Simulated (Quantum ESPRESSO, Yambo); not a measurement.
A series of runs on GaP (F-43m).

```xyz
2
Lattice="0.0000 2.7252 2.7252 2.7252 0.0000 2.7252 2.7252 2.7252 0.0000" Properties=species:S:1:pos:R:3 pbc="T T T"
Ga    0.0000    0.0000    0.0000
P     1.3626    1.3626    1.3626
```

The cell and positions come from the Crystallography Open Database and are kept as given unless a step says otherwise.

G0W0 on PBE (4×4×4 mesh, Godby-Needs plasmon pole) with the bands raised and the other setting held. Program: Yambo 5.3.0.

```
                             run  1000 / bands  G0W0 gap (eV)
490 bands, screening to 210.9 eV         2.041          2.334
354 bands, screening to 210.9 eV         2.825          2.330
133 bands, screening to 210.9 eV         7.519          2.280
 72 bands, screening to 210.9 eV         13.89          2.211
 40 bands, screening to 210.9 eV            25          2.140
```

Question: Fit the values against 1000 / bands by a straight line and predict the withheld run, 234 bands, screening to 210.9 eV (1000 / bands = 4.274). How good is the prediction?

Least squares: the means are x = 10.25 and y = 2.259 eV; Σ(x − x̄)(y − ȳ) = -3.138 and Σ(x − x̄)² = 360.8, so the slope is -0.008699.

G0W0: 2.348 −0.00870 x eV, with an r.m.s. residual of 0.009 eV. It predicts 2.311 eV; the run gave 2.318 eV, a miss of +0.007 eV, 4 % of the range of the series. The prediction is good.

An intercept here is a limit in this one setting alone. Bands and cutoff are coupled, so one setting never gives the basis limit.

Limits: not at the basis limit; no spin-orbit coupling; coarse k mesh.

Measured cost of this study's runs, whether or not they are used above (PBE, GaP, 2 atoms, cutoff 104 Ry), all on 4 MPI ranks of Arm Neoverse V1, shared host:

| program | run | k-mesh | bands | wall time |
| --- | --- | --- | --- | --- |
| Quantum ESPRESSO's pw.x | SCF | 6×6×6 | – | 7.3 s |
| Quantum ESPRESSO's pw.x | states at fixed density | 4×4×4 | 490 | 83 s |

Each time is that of one step. Some steps read the files of earlier runs, which need not all be listed here.

[Paths, hosts, dates, memory and timing lines, banners, echoed tables and standing remarks are left out of the program output.]

[Logs are printed without paths, hosts, clocks, repeated set-up lines and the standing remarks that a program may print on its own settings, such as how far it seeks lower states.]

[Runs of the session that timed out or met a known fault of the program may be left out.]

[Hosts, paths, dates, database ids (printed as entryN), source tags and the programs' standing remarks are cut or masked in the printed files.]

[This study's Quantum ESPRESSO runs used version 7.5.]
